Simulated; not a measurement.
## The substitutional impurity Sn_Ca in CaO (Fm-3m) at charge 0

One charge state (0) of a substitutional impurity in CaO (Fm-3m), run in a cell of 54 host atoms with 1 Ca taken out and 1 Sn put in.

Program: an electronic-structure code. Level of theory: plane-wave PAW DFT, r2SCAN; relaxation and single points of a defect supercell. Results are calculated unless marked as measured.

### Step 1. The structure

The cell holds 54 atoms: 26 Ca, 27 O and 1 Sn. Cell: a = 10.173 Å, b = 10.173 Å, c = 10.173 Å, α = 60.0°, β = 60.0°, γ = 60.0°. It derives from CaO (space group Fm-3m). Nearest the centre at fractional (0.667, 0.667, 0.333): Sn51 at 0.00 Å, O28 at 2.40 Å, O44 at 2.40 Å, O32 at 2.40 Å, O34 at 2.40 Å, O46 at 2.40 Å, O50 at 2.40 Å, Ca21 at 3.39 Å.

Structure file:

```xyz
54
Lattice="0.0000 7.1931 7.1931 7.1931 0.0000 7.1931 7.1931 7.1931 0.0000" Properties=species:S:1:pos:R:3 pbc="T T T"
Ca    0.0000    0.0000    0.0000
O     2.3977    2.3977    2.3977
Ca    2.3977    2.3977    0.0000
O     4.7954    4.7954    2.3977
Ca    4.7954    4.7954    0.0000
O     7.1931    7.1931    2.3977
Ca    2.3977    0.0000    2.3977
O     4.7954    2.3977    4.7954
Ca    4.7954    2.3977    2.3977
O     7.1931    4.7954    4.7954
Ca    7.1931    4.7954    2.3977
O     9.5908    7.1931    4.7954
Ca    4.7954    0.0000    4.7954
O     7.1931    2.3977    7.1931
Ca    7.1931    2.3977    4.7954
O     9.5908    4.7954    7.1931
Ca    9.5908    4.7954    4.7954
O    11.9885    7.1931    7.1931
Ca    0.0000    2.3977    2.3977
O     2.3977    4.7954    4.7954
Ca    2.3977    4.7954    2.3977
O     4.7954    7.1931    4.7954
Ca    4.7954    7.1931    2.3977
O     7.1931    9.5908    4.7954
Ca    2.3977    2.3977    4.7954
O     4.7954    4.7954    7.1931
Ca    4.7954    4.7954    4.7954
O     7.1931    7.1931    7.1931
Ca    7.1931    7.1931    4.7954
O     9.5908    9.5908    7.1931
Ca    4.7954    2.3977    7.1931
O     7.1931    4.7954    9.5908
Ca    7.1931    4.7954    7.1931
O     9.5908    7.1931    9.5908
Ca    9.5908    7.1931    7.1931
O    11.9885    9.5908    9.5908
Ca    0.0000    4.7954    4.7954
O     2.3977    7.1931    7.1931
Ca    2.3977    7.1931    4.7954
O     4.7954    9.5908    7.1931
Ca    4.7954    9.5908    4.7954
O     7.1931   11.9885    7.1931
Ca    2.3977    4.7954    7.1931
O     4.7954    7.1931    9.5908
Ca    4.7954    7.1931    7.1931
O     7.1931    9.5908    9.5908
Ca    7.1931    9.5908    7.1931
O     9.5908   11.9885    9.5908
Ca    4.7954    4.7954    9.5908
O     7.1931    7.1931   11.9885
Sn    7.1931    7.1931    9.5908
O     9.5908    9.5908   11.9885
Ca    9.5908    9.5908    9.5908
O    11.9885   11.9885   11.9885
```

Screening for the image-charge correction: ε∞ = 3.85, ε0 = 16.67, computed on the host (DFPT, PBEsol, on the r2SCAN cell), and a cell off the functional's own equilibrium shifts the ionic part.

The cell's shortest repeat is 10.2 Å.

### Step 2. Geometry, r2SCAN

Each atom starts 0.05 Å or so off its site in a random direction: a symmetric start keeps its symmetry, and would miss off-centre moves and Jahn–Teller distortions. Forces are taken at one point at (¼, ¼, ¼).

The input, q0.relax/input.yaml:

```yaml
crystal:
  lattice:
    - [0.0, 2.39769239, 2.39769239]
    - [2.39769239, 0.0, 2.39769239]
    - [2.39769239, 2.39769239, 0.0]
  atoms:
    - { symbol: Ca, position: [0.0, 0.0, 0.0] }
    - { symbol: O, position: [0.5, 0.5, 0.5] }
  supercell: [3, 3, 3]
  defects: [{ substitution: { at: 50, symbol: Sn } }]
basis:
  ecutwfc: 500
  xc_grid: 2
hamiltonian:
  xc: r2scan
  pseudopotentials: { kind: paw, paw: { folder: soft_1 } }
kpoints:
  mp_grid: { grid: [1, 1, 1], shift: [0.25, 0.25, 0.25] }
scf:
  occupations: { method: fixed }
  max_iter: 100
output:
  forces: true
  charged_corrections: { epsilon: 3.85, static_epsilon: 16.67 }
relax:
  f_tol: 0.02
  max_steps: 80
  random_displacement: { amplitude: 0.05, seed: 3676 }
checkpoint:
  write: "../q0.relax.run"
  compress: false
  write_wavefunctions: true
  write_every: 100000
```

Started as:

```sh
$ dft run input.yaml --threads 4 --pin off --max-ram 15073MiB --backend cpu --events-out ev --progress --plain --runs-dir out
```

Numbers of over 12 decimals in the logs are rounded to 6 here.

The log of the run:

```text
[... repeated set-up lines and file paths are left out, and long positions are rounded to six places ...]
Engine: dft, aarch64-unknown-linux-gnu
Pseudopotentials: kind: paw
Pseudopotential: Ca, paw, valence charge 10, recommended cutoff 500 eV (meta_gga), soft_1/Ca.paw
Pseudopotential: O, paw, valence charge 6, recommended cutoff 500 eV (meta_gga), soft_1/O.paw
Pseudopotential: Sn, paw, valence charge 14, recommended cutoff 500 eV (meta_gga), soft_1/Sn.paw
Functional definition: r2SCAN
  parameter k0 = 0.174
  parameter k1 = 0.065
  parameter a1 = 4.9479
  exchange = r2scan_x(k0 = k0, k1 = k1, a1 = a1)
  correlation = r2scan_c
Crystal: 54 atoms, lattice volume = 744.345 Å³
Basis set: ecut = 500 eV, 18883 PW (Γ), exchange–correlation on 150×150×150 points (8 copies of the dense FFT grid, shifted against one another)
Bands: 272, of which v1, the nominal top of the filled ones, is band 218 counted from 1 (217 counted from 0)
Symmetry: 1 space group operations
k-points: 1
Non-local potential: Ca, projectors of the file, l = 0: 3, l = 1: 2, l = 2: 2
Non-local potential: O, projectors of the file, l = 0: 2, l = 1: 2, l = 2: 1
Non-local potential: Sn, projectors of the file, l = 0: 2, l = 1: 2, l = 2: 2, l = 3: 1
PAW form: soft (Blöchl's): semilocal exchange-correlation on the pseudo side does not see the compensation charge
PAW frozen core: Ca, regenerated for the run's functional (the file was generated under x = pbe(κ = 0.804, μ = 0.219515), c = pbe(β = 0.066725))
PAW frozen core: O, regenerated for the run's functional (the file was generated under x = pbe(κ = 0.804, μ = 0.219515), c = pbe(β = 0.066725))
PAW frozen core: Sn, regenerated for the run's functional (the file was generated under x = pbe(κ = 0.804, μ = 0.219515), c = pbe(β = 0.066725))
PAW one-centre angular grid: Ca, 302 points (default); XC on 160 Gauss nodes
PAW one-centre angular grid: O, 302 points (default); XC on 160 Gauss nodes
PAW one-centre angular grid: Sn, 590 points (default); XC on 160 Gauss nodes
Initial density: superposition of atomic densities (chi_scale 0.1, normalization cell, long waves kept (reshape's long-wave potential 0.21 eV rms))
Initial wavefunctions: pseudopotential atomic-orbital guess
Functional: x = r2scan, c = r2scan; τ floored in thin density (d = 2e-4 eV/Å³)
SCF iter   1: F=—  HF=-68858.454606 eV  |F-HF|=—  |Δ(HF+E_count)|=         —  Δρ=9.14e-2  dr2=7.58e1  dr2_τ=1.42e0  ethr=3.10e-3  ⟨swp⟩=9.0  Hψ=1153  notcnv=0  defer=54
preconditioner: auto → Resta (q_TF=auto, 2.496 Å⁻¹)  ε∞=3.1  [insulator: Δε(μ)=0.043 eV  Ē_g=18.213 eV  n_scr=180 (ndim 8)  ℏωp=26.7 eV  f_vac=0.000  ε∞_Penn≈3.1]
SCF iter   2: F=—  HF=-68851.483954 eV  |F-HF|=—  |Δ(HF+E_count)|=    6.97e0  Δρ=4.21e-2  dr2=1.40e1  dr2_τ=2.16e0  ethr=3.10e-3  ⟨swp⟩=6.0  Hψ=582  notcnv=0  defer=51
SCF iter   3: F=—  HF=-68850.408938 eV  |F-HF|=—  |Δ(HF+E_count)|=    1.08e0  Δρ=1.85e-2  dr2=2.65e0  dr2_τ=1.81e-1  ethr=3.10e-3  ⟨swp⟩=2.0  Hψ=404  notcnv=0  defer=51
SCF iter   4: F=—  HF=-68851.406940 eV  |F-HF|=—  |Δ(HF+E_count)|=   9.98e-1  Δρ=5.54e-3  dr2=2.27e-1  dr2_τ=1.70e-2  ethr=6.07e-4  ⟨swp⟩=2.0  Hψ=491  notcnv=0  defer=52
SCF iter   5: F=—  HF=-68851.470793 eV  |F-HF|=—  |Δ(HF+E_count)|=   6.39e-2  Δρ=1.72e-3  dr2=1.73e-2  dr2_τ=2.01e-3  ethr=5.21e-5  ⟨swp⟩=5.0  Hψ=361  notcnv=0  defer=52
SCF iter   6: F=—  HF=-68851.473853 eV  |F-HF|=—  |Δ(HF+E_count)|=   3.06e-3  Δρ=5.44e-4  dr2=1.73e-3  dr2_τ=2.27e-4  ethr=3.98e-6  ⟨swp⟩=2.0  Hψ=424  notcnv=0  defer=52
SCF iter   7: F=—  HF=-68851.475558 eV  |F-HF|=—  |Δ(HF+E_count)|=   1.71e-3  Δρ=3.28e-4  dr2=6.55e-4  dr2_τ=8.05e-5  ethr=3.98e-7  ⟨swp⟩=3.0  Hψ=338  notcnv=0  defer=52
SCF iter   8: F=—  HF=-68851.475499 eV  |F-HF|=—  |Δ(HF+E_count)|=   5.98e-5  Δρ=6.20e-5  dr2=2.38e-5  dr2_τ=2.42e-6  ethr=1.50e-7  ⟨swp⟩=2.0  Hψ=332  notcnv=0  defer=52
SCF iter   9: F=-68851.475506 eV  HF=-68851.475509 eV  |F-HF|=3.07e-6  |Δ(HF+E_count)|=   1.08e-5  Δρ=2.82e-5  dr2=5.16e-6  dr2_τ=5.07e-7  ethr=2.29e-9  ⟨swp⟩=5.0  Hψ=794  notcnv=0
SCF 1 converged in 9 iterations: F = -68851.475506 eV  dr2 = 5.16e-6
  greatest PAW one-centre occupation: 0.995 electrons in one spin orbital (limit 2), on the Ca atom at site 34 (counted from 0), in its partial waves of l = 0
relax step   1: F+E_penalty+E_count = -68851.47550626 eV  Δ(F+E_penalty+E_count) = +0.000e0 eV  max|allowed force component| = 1.277e0 eV/Å  Δτ_max = 0.0000 Å  (9 SCF iters, dr2 threshold 1.00e-5 eV, accepted)
[... the SCF cycles and remarks between the steps are left out from here to the last step ...]
relax step   2: F+E_penalty+E_count = -68851.39752121 eV  Δ(F+E_penalty+E_count) = +7.799e-2 eV  max|allowed force component| = 1.169e0 eV/Å  Δτ_max = 0.1926 Å  (7 SCF iters, dr2 threshold 1.00e-4 eV, rejected (line search))
relax step   3: F+E_penalty+E_count = -68852.22008561 eV  Δ(F+E_penalty+E_count) = -7.446e-1 eV  max|allowed force component| = 2.995e-1 eV/Å  Δτ_max = 0.0963 Å  (10 SCF iters, accepted)
relax step   4: F+E_penalty+E_count = -68852.27429295 eV  Δ(F+E_penalty+E_count) = -5.421e-2 eV  max|allowed force component| = 7.591e-3 eV/Å  Δτ_max = 0.0308 Å  (6 SCF iters, dr2 threshold 5.61e-6 eV, accepted)
iter 1 solved again at ethr=1.02e-9 eV; its pass at ethr=3.10e-3 eV (dr2=4.46e-6 eV) is discarded
SCF iter   1: F=—  HF=-68852.274295 eV  |F-HF|=—  |Δ(HF+E_count)|=         —  Δρ=2.83e-5  dr2=4.46e-6  dr2_τ=6.60e-7  ethr=1.02e-9  ⟨swp⟩=1.0  Hψ=664  notcnv=0  defer=45
SCF iter   2: F=—  HF=-68852.274295 eV  |F-HF|=—  |Δ(HF+E_count)|=   1.14e-7  Δρ=1.19e-5  dr2=7.16e-7  dr2_τ=1.94e-7  ethr=1.02e-9  ⟨swp⟩=2.0  Hψ=336  notcnv=0  defer=45
SCF iter   3: F=—  HF=-68852.274295 eV  |F-HF|=—  |Δ(HF+E_count)|=   1.28e-7  Δρ=6.43e-6  dr2=1.90e-7  dr2_τ=2.56e-8  ethr=1.64e-10  ⟨swp⟩=2.0  Hψ=336  notcnv=0  defer=45
SCF iter   4: F=-68852.274295 eV  HF=-68852.274295 eV  |F-HF|=1.98e-8  |Δ(HF+E_count)|=   1.93e-7  Δρ=2.39e-6  dr2=3.57e-8  dr2_τ=3.82e-9  ethr=2.29e-11  ⟨swp⟩=4.0  Hψ=794  notcnv=0
SCF 5 converged in 4 iterations: F = -68852.274295 eV  dr2 = 3.57e-8
relax step   5: F+E_penalty+E_count = -68852.27429538 eV  Δ(F+E_penalty+E_count) = -2.431e-6 eV  max|allowed force component| = 7.507e-3 eV/Å  Δτ_max = 0.0000 Å  (4 SCF iters, accepted)
NSCF: frozen V_eff on 1 k-points
the band table was solved once a step of the walk had ended and its energy, with any forces and stress, was formed, with the checks that follow a solve (1237 applications of the Hamiltonian). They found nothing against the state; [...]
iter 1 solved again at ethr=8.11e-12 eV; its pass at ethr=3.10e-3 eV (dr2=3.53e-8 eV) is discarded
SCF iter   1: F=—  HF=-68852.274295 eV  |F-HF|=—  |Δ(HF+E_count)|=         —  Δρ=2.39e-6  dr2=3.57e-8  dr2_τ=3.81e-9  ethr=8.11e-12  ⟨swp⟩=1.0  Hψ=755  notcnv=0
SCF iter   2: F=-68852.274295 eV  HF=-68852.274295 eV  |F-HF|=3.06e-10  |Δ(HF+E_count)|=   2.44e-9  Δρ=8.90e-7  dr2=5.42e-9  dr2_τ=1.22e-9  ethr=8.11e-12  ⟨swp⟩=3.0  Hψ=603  notcnv=0
SCF 6 converged in 2 iterations: F = -68852.274295 eV  dr2 = 5.42e-9
NSCF: frozen V_eff on 1 k-points
the band table was solved once a step of the walk had ended and its energy, with any forces and stress, was formed, with the checks that follow a solve (891 applications of the Hamiltonian). They found nothing against the state; [...]
SCF converged after 2 iterations
Free energy (F): -68852.274295 eV
Harris-Foulkes:  -68852.274295 eV  (|F-HF|=3.06e-10)
Internal energy: -68852.274295 eV  (E = F + TS)
E sigma→0 (E₀):  -68852.274295 eV
Fermi energy:    9.385910 eV
--- Per-component energies (eV) ---
  E_band       = -2974.272875
  E_kinetic    = 11435.742984
  E_local      = -24212.985132  (includes V_loc(G=0)·N_el)
  E_nonlocal   = 3871.569700
  E_hartree    = 8208.980896
  E_xc         = -5393.674328
  E_vxc        = -7602.063141  (∫ρ·V_xc dr)
  E_paw        = -31487.556665  (= ΣΔE_a)
  E_vpaw       = -3351.843343  (= ΣTr[D̂ρ^β])
  E_aug_tail   = 0.007384  (compensation charges beyond the density's cutoff)
  E_vtau       = 467.335929  (kinetic-family band-sum trace: ∫τ·v_τ [+ j·A + Jᵃ·Aᵃ] dr)
  E_ewald      = -31268.494743
  E_core_change = -5.864393  (= ΣΔE_core)
  E_smearing   = -0.000000  (= −TS)
  E_closure    = -0.000000  (closes the sum)
  Σ components = -68852.274295   (vs F -68852.274295, Δ=0.00e0)
--- Forces (eV/Å), atoms counted from 1 ---
  atom   1  Ca     0.00397128     0.00221262     0.00154204
  atom   2  O      0.00294418     0.00046039    -0.00050626
  [... 25 atoms left out ...]
  atom  28  O     -0.00092435     0.00238036    -0.00154922
  [... 3 atoms left out ...]
  atom  32  O      0.00303533    -0.00172346     0.00221300
  atom  33  Ca     0.00302898     0.00200025    -0.00187427
  atom  34  O      0.00538319    -0.00398435    -0.00064006
  atom  35  Ca     0.00269748     0.00074222    -0.00173466
  [... 8 atoms left out ...]
  atom  44  O     -0.00027956     0.00467570     0.00386019
  atom  45  Ca    -0.00126231    -0.00006208    -0.00692033
  atom  46  O     -0.00327728     0.00349617    -0.00462707
  [... 3 atoms left out ...]
  atom  50  O     -0.00267753    -0.00386150     0.00128007
  atom  51  Sn    -0.00721634    -0.00767850    -0.00012156
  [... 3 atoms left out ...]
  max |Σ_I F_I| component: 3.81e-2 eV/Å
--- Band table (eV) ---
  k-point 0: bands = ["-31.4626", "-31.4256", "-31.4116", "-31.4114", [... 264 left out ...] "16.0191", "16.0256", "16.0388", "16.0389"]
--- Relaxed structure (5 steps of the walk, 4 accepted, 0 SCFs on fresh bases) ---
  F+E_penalty+E_count = -68852.27429538 eV   max|allowed force component| = 7.507e-3 eV/Å
  atoms:
    - { symbol: Ca, position: [0.000785, 0.000940, -0.000989] }
    - { symbol: O, position: [0.166381, 0.166547, 0.167096] }
    [... 25 atoms left out ...]
    - { symbol: O, position: [0.493618, 0.494070, 0.506892] }
    [... 3 atoms left out ...]
    - { symbol: O, position: [0.492768, 0.840437, 0.160418] }
    - { symbol: Ca, position: [0.332348, 0.666908, 0.333427] }
    - { symbol: O, position: [0.494202, 0.838267, 0.505698] }
    - { symbol: Ca, position: [0.331796, 0.666439, 0.668084] }
    [... 8 atoms left out ...]
    - { symbol: O, position: [0.840313, 0.492896, 0.160157] }
    - { symbol: Ca, position: [0.666713, 0.332762, 0.333364] }
    - { symbol: O, position: [0.838260, 0.494361, 0.505870] }
    [... 3 atoms left out ...]
    - { symbol: O, position: [0.839183, 0.839403, 0.160739] }
    - { symbol: Sn, position: [0.666084, 0.666629, 0.335118] }
    [... 3 atoms left out ...]
```

Run time: 1.7 min. Hardware: 4 threads of Arm Neoverse V1, shared host; peak memory 1.9 GiB; 6.6 min of CPU time.

Relaxation path:

| step | energy less that of the first step (eV) | largest force component (eV/Å) |
| --- | --- | --- |
| 1 | 0.0000 | 1.2773 |
| 2 | 0.0780 | 1.1693 |
| 3 | -0.7446 | 0.2995 |
| 4 | -0.7988 | 0.0076 |
| 5 | -0.7988 | 0.0075 |

Relaxation step 2 was tried and not accepted.

The atoms that moved most (Å, from the sites as typed, ahead of the random displacement, the mean shift of all atoms taken out):

| atom | dx | dy | dz | length |
| --- | --- | --- | --- | --- |
| O44 | -0.099 | 0.004 | 0.002 | 0.099 |
| O32 | 0.005 | -0.096 | 0.002 | 0.096 |
| O50 | 0.000 | 0.000 | 0.088 | 0.088 |
| O28 | 0.006 | 0.005 | -0.086 | 0.086 |
| O46 | 0.001 | 0.079 | -0.002 | 0.079 |
| O34 | 0.076 | 0.000 | -0.004 | 0.076 |
| Ca7 | -0.018 | -0.001 | 0.000 | 0.018 |
| Ca19 | -0.001 | -0.017 | 0.000 | 0.017 |

The largest force component ends at 0.0075 eV/Å, within the tolerance of 0.02 eV/Å. The energy fell by 0.80 eV, counted from the randomly displaced start.

Neighbours of Sn51 at the end:

| atom | distance (Å) |
| --- | --- |
| O34 | 2.462 |
| O46 | 2.467 |
| O28 | 2.482 |
| O50 | 2.488 |
| O32 | 2.503 |
| O44 | 2.508 |
| Ca53 | 3.388 |
| Ca39 | 3.393 |
| Ca35 | 3.394 |
| Ca47 | 3.394 |
| Ca15 | 3.395 |
| Ca21 | 3.399 |
| Ca9 | 3.401 |
| Ca45 | 3.402 |
| Ca33 | 3.402 |
| Ca37 | 3.405 |

[end of part 1 of 2]

[Logs are printed without paths, hosts, clocks, repeated set-up lines and the standing remarks that a program may print on its own settings, such as how far it seeks lower states.]

[Hosts, paths, dates, database ids (printed as entryN), source tags and the programs' standing remarks are cut or masked in the printed files.]

[A defect's name tells the site on which it was built; relaxed atoms can leave that site.]

[For some hosts the program warned that the k-mesh of the response run may be too coarse for force constants and the static dielectric constant; such warnings are not shown here.]
